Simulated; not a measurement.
# CeSiPt3: parallel and opposed starts, part 2 of 2

A self-consistent run ends on one state, which hangs on the start. Several orders of CeSiPt3 are therefore started and their energies compared.

Plane-wave spin-polarised DFT; first run at PBE with U = 6 eV on Ce f; each input names its own settings.

So far, largest site moment (μB): step 2 (start 1: ferro +) 0.984; step 8 (start 7: ferro +) 0.984; step 9 (order 8, typed as antiferro q=(0,0,1/2) +−) 0.981; step 10 (start 9: antiferro q=(0,1/2,0) +−) 0.981; step 11 (start 10: antiferro q=(1/2,1/2,0) +−) 0.980.

In doubt: a part-filled 4f shell, where there is one, can sit in one of many states (step 12), so energies may not be the lowest and differences between runs may mislead; couplings from runs with rigid moments are approximate, which bears on exchange couplings and what follows from them; derivatives with an open 4f shell can jump between states (in some of the runs), which bears on exchange couplings and what follows from them.

## Step 12: Order 11, typed as antiferro q=(0,1/2,1/2) +−

An open shell under U can end in several orbital states, so this order is run again from the occupation matrices of the lowest run so far.

Contents of input.yaml:

```yaml
crystal:
  lattice:
    - [4.07683441, 0.0, 0.0]
    - [0.0, 8.15366882, 0.0]
    - [0.0, 4.07683441, 5.49257428]
  atoms:
    - { symbol: Ce, position: [0.5, 0.88911145, 0.7217771], spin: 1.0 }
    - { symbol: Ce, position: [0.5, 0.38911145, 0.7217771], spin: -1.0 }
    - { symbol: Si, position: [0.0, 0.99458944, 0.01082112] }
    - { symbol: Si, position: [0.0, 0.49458944, 0.01082112] }
    - { symbol: Pt, position: [0.5, 0.881122795, 0.23775441] }
    - { symbol: Pt, position: [0.5, 0.381122795, 0.23775441] }
    - { symbol: Pt, position: [0.0, 0.131122795, 0.23775441] }
    - { symbol: Pt, position: [0.0, 0.631122795, 0.23775441] }
    - { symbol: Pt, position: [0.0, 0.703853525, 0.59229295] }
    - { symbol: Pt, position: [0.0, 0.203853525, 0.59229295] }
magnetization:
  spin_polarized: true
kpoints:
  mp_grid: { grid: [9, 7, 7] }
hamiltonian:
  xc: pbe
  hubbard:
    occupation_matrices:
      a0_more:
        matrix:
          - [0.0058, 0.0, 0.0, 0.0, 0.0, 0.0, 0.0]
          - [0.0, 0.0091, 0.0, 0.0, 0.0, 0.0041, 0.0]
          - [0.0, 0.0, 0.0091, 0.0, 0.0, 0.0, -0.0041]
          - [0.0, 0.0, 0.0, 0.9936, 0.0, 0.0, 0.0]
          - [0.0, 0.0, 0.0, 0.0, 0.0067, 0.0, 0.0]
          - [0.0, 0.0041, 0.0, 0.0, 0.0, 0.0113, 0.0]
          - [0.0, 0.0, -0.0041, 0.0, 0.0, 0.0, 0.0113]
      a0_less:
        matrix:
          - [0.0053, 0.0, 0.0, 0.0, 0.0, 0.0, 0.0]
          - [0.0, 0.008, 0.0, 0.0, 0.0, 0.0031, 0.0]
          - [0.0, 0.0, 0.008, 0.0, 0.0, 0.0, -0.0031]
          - [0.0, 0.0, 0.0, 0.0044, 0.0, 0.0, 0.0]
          - [0.0, 0.0, 0.0, 0.0, 0.0064, 0.0, 0.0]
          - [0.0, 0.0031, 0.0, 0.0, 0.0, 0.0097, 0.0]
          - [0.0, 0.0, -0.0031, 0.0, 0.0, 0.0, 0.0097]
    sites:
      - { site: 0, l: f, u_eff: 6.0, starting_ns: [{ spin: up, occupation_matrix: a0_more }, { spin: down, occupation_matrix: a0_less }] }
      - { site: 1, l: f, u_eff: 6.0, starting_ns: [{ spin: up, occupation_matrix: a0_less }, { spin: down, occupation_matrix: a0_more }] }
scf:
  occupations: { method: fermi_dirac, width: 0.15 }
  lower_state_search: "off"
checkpoint:
  write: ground.run
  compress: false
  write_wavefunctions: false
  write_every: 100000
```

The run is started by

```
$ dft run input.yaml --threads 4 --pin off --max-ram 8192MiB --backend cpu --events-out ev --progress --plain --runs-dir out
```

Run time: 81 s. Hardware: 4 threads of Arm Neoverse V2, shared host; peak memory 2.1 GiB.

The run ends antiferromagnetic, with moments up to 0.981 μB, 0.229 meV an atom above the first run in free energy.

It ends on the same state as the earlier run of this order.

## Step 13: The states side by side

Lowest of the starts tried; no proof of the ground state. Ranking, by row:

```
                 typed order        final state  order kept  energy over the lowest (meV an atom)  energy (meV a magnetic atom)  largest moment (μB)  net moment (μB a cell)  atoms
antiferro q=(1/2,1/2,1/2) +-  antiferromagnetic         yes                                     0                             0                0.983                       0     10
                     ferro +      ferromagnetic         yes                                 0.122                          0.61                0.984                   1.047      5
    antiferro q=(0,0,1/2) +-  antiferromagnetic         yes                                 0.135                         0.674                0.981                       0     10
    antiferro q=(0,1/2,0) +-  antiferromagnetic         yes                                 0.138                         0.692                0.981                       0     10
  antiferro q=(1/2,1/2,0) +-  antiferromagnetic         yes                                 0.181                         0.904                 0.98                       0     10
  antiferro q=(0,1/2,1/2) +-  antiferromagnetic         yes                                 0.351                         1.757                0.981                       0     10
```

## Step 14: Do the couplings give these energies?

Couplings from a run on the lowest state (rigid moments), for some of the shells:

| pair | distance (Å) | mean J (meV) | range within the shell (meV) |
| --- | --- | --- | --- |
| Ce–Ce | 4.08 | -0.0262 | 0 |
| Ce–Ce | 5.49 | -0.0641 | 0 |
| Ce–Ce | 5.77 | -0.00328 | 0 |
| Ce–Ce | 6.84 | 0.0253 | 0 |
| Ce–Ce | 7.96 | -0.00448 | 0 |
| Ce–Ce | 8.15 | 0.00149 | 0 |
| Ce–Ce | 9.12 | -3.0e-4 | 0 |
| Ce–Ce | 9.83 | -0.00154 | 0 |
| Ce–Ce | 10.99 | 0.00643 | 0 |

With E = −Σ J e·e over ordered pairs, summed pair by pair out to 11.53 Å, the orders cost (meV a magnetic atom):

| typed order | self-consistent | from the couplings |
| --- | --- | --- |
| antiferro q=(1/2,1/2,1/2) +- | 0.0 | 0.0 |
| ferro + | 0.6 | 0.6 |
| antiferro q=(0,0,1/2) +- | 0.7 | 0.6 |
| antiferro q=(0,1/2,0) +- | 0.7 | 0.6 |
| antiferro q=(1/2,1/2,0) +- | 0.9 | 0.7 |
| antiferro q=(0,1/2,1/2) +- | 1.8 | 0.3 |

## Step 15: What came out

```yaml
lowest_state_found: antiferromagnetic (typed antiferro q=(1/2,1/2,1/2) +−)
largest_site_moment_in_that_state: 0.983 μB
net_moment_a_cell_in_that_state: 0 μB
next_state: ferromagnetic, 0.610 meV a magnetic atom higher
```

Of the runs that finished, the antiferromagnetic state from the start «antiferro q=(1/2,1/2,1/2) +−» lies lowest, with moments up to 0.983 μB, 0.61 meV a magnetic atom below the next, a ferromagnetic state. The two lowest states lie so close that the mesh, the functional or spin–orbit coupling could swap them. The moments on Ce change by no more than 1 % between the orders, so they keep their size. The couplings rank the orders otherwise than the self-consistent runs; why was not tested. These are free energies at a smearing of 0.15 eV.

What this leaves open: The k meshes of the cells are not all equivalent, which blurs small differences. Only free energies at a smearing of 0.15 eV are compared; with states at the Fermi level the differences shift at zero width. Only the starts of this study were tried; further patterns, canted and longer-period orders are not in the ranking. Computed site moments are spin alone, inside a sphere; measured ones hold the orbital part as well. The cell is a computed entry of a database, at its computed volume; whether it is the phase that this substance takes at low temperature was not checked, so the results belong to this structure alone. The program's own search for lower states was off in the run that this rests on. Compounds of Ce, Sm and Yb can be of mixed valence; a U then imposes a local moment that the real crystal need not have. Open f shells have many stationary orbital fillings and no spin–orbit coupling acts here, so the state need not be the lowest and spin-only moments miss the orbital part.

Calculation against experiment:

| quantity | measured | PBE with U = 6 eV on Ce f |
| --- | --- | --- |
| moment (Ce) (μB) | 0.17 | 0.98 (+478.5 %) |

Measured values from arxiv:0808.2580 (2008).

How well it matches: The moment is off by +478.5 %. No cell relaxation is part of this session.

[Logs and program files are shortened in this print: banners, set-up blocks, solver, clock and traceback lines can be left out without a mark of their own.]

[Logs are printed without paths, hosts, clocks, repeated set-up lines and the standing remarks that a program may print on its own settings, such as how far it seeks lower states.]

[Hosts, paths, dates, database ids (printed as entryN), source tags and the programs' standing remarks are cut or masked in the printed files.]

[Where a cell is said to come from a database of computed structures, the database is the Materials Project.]
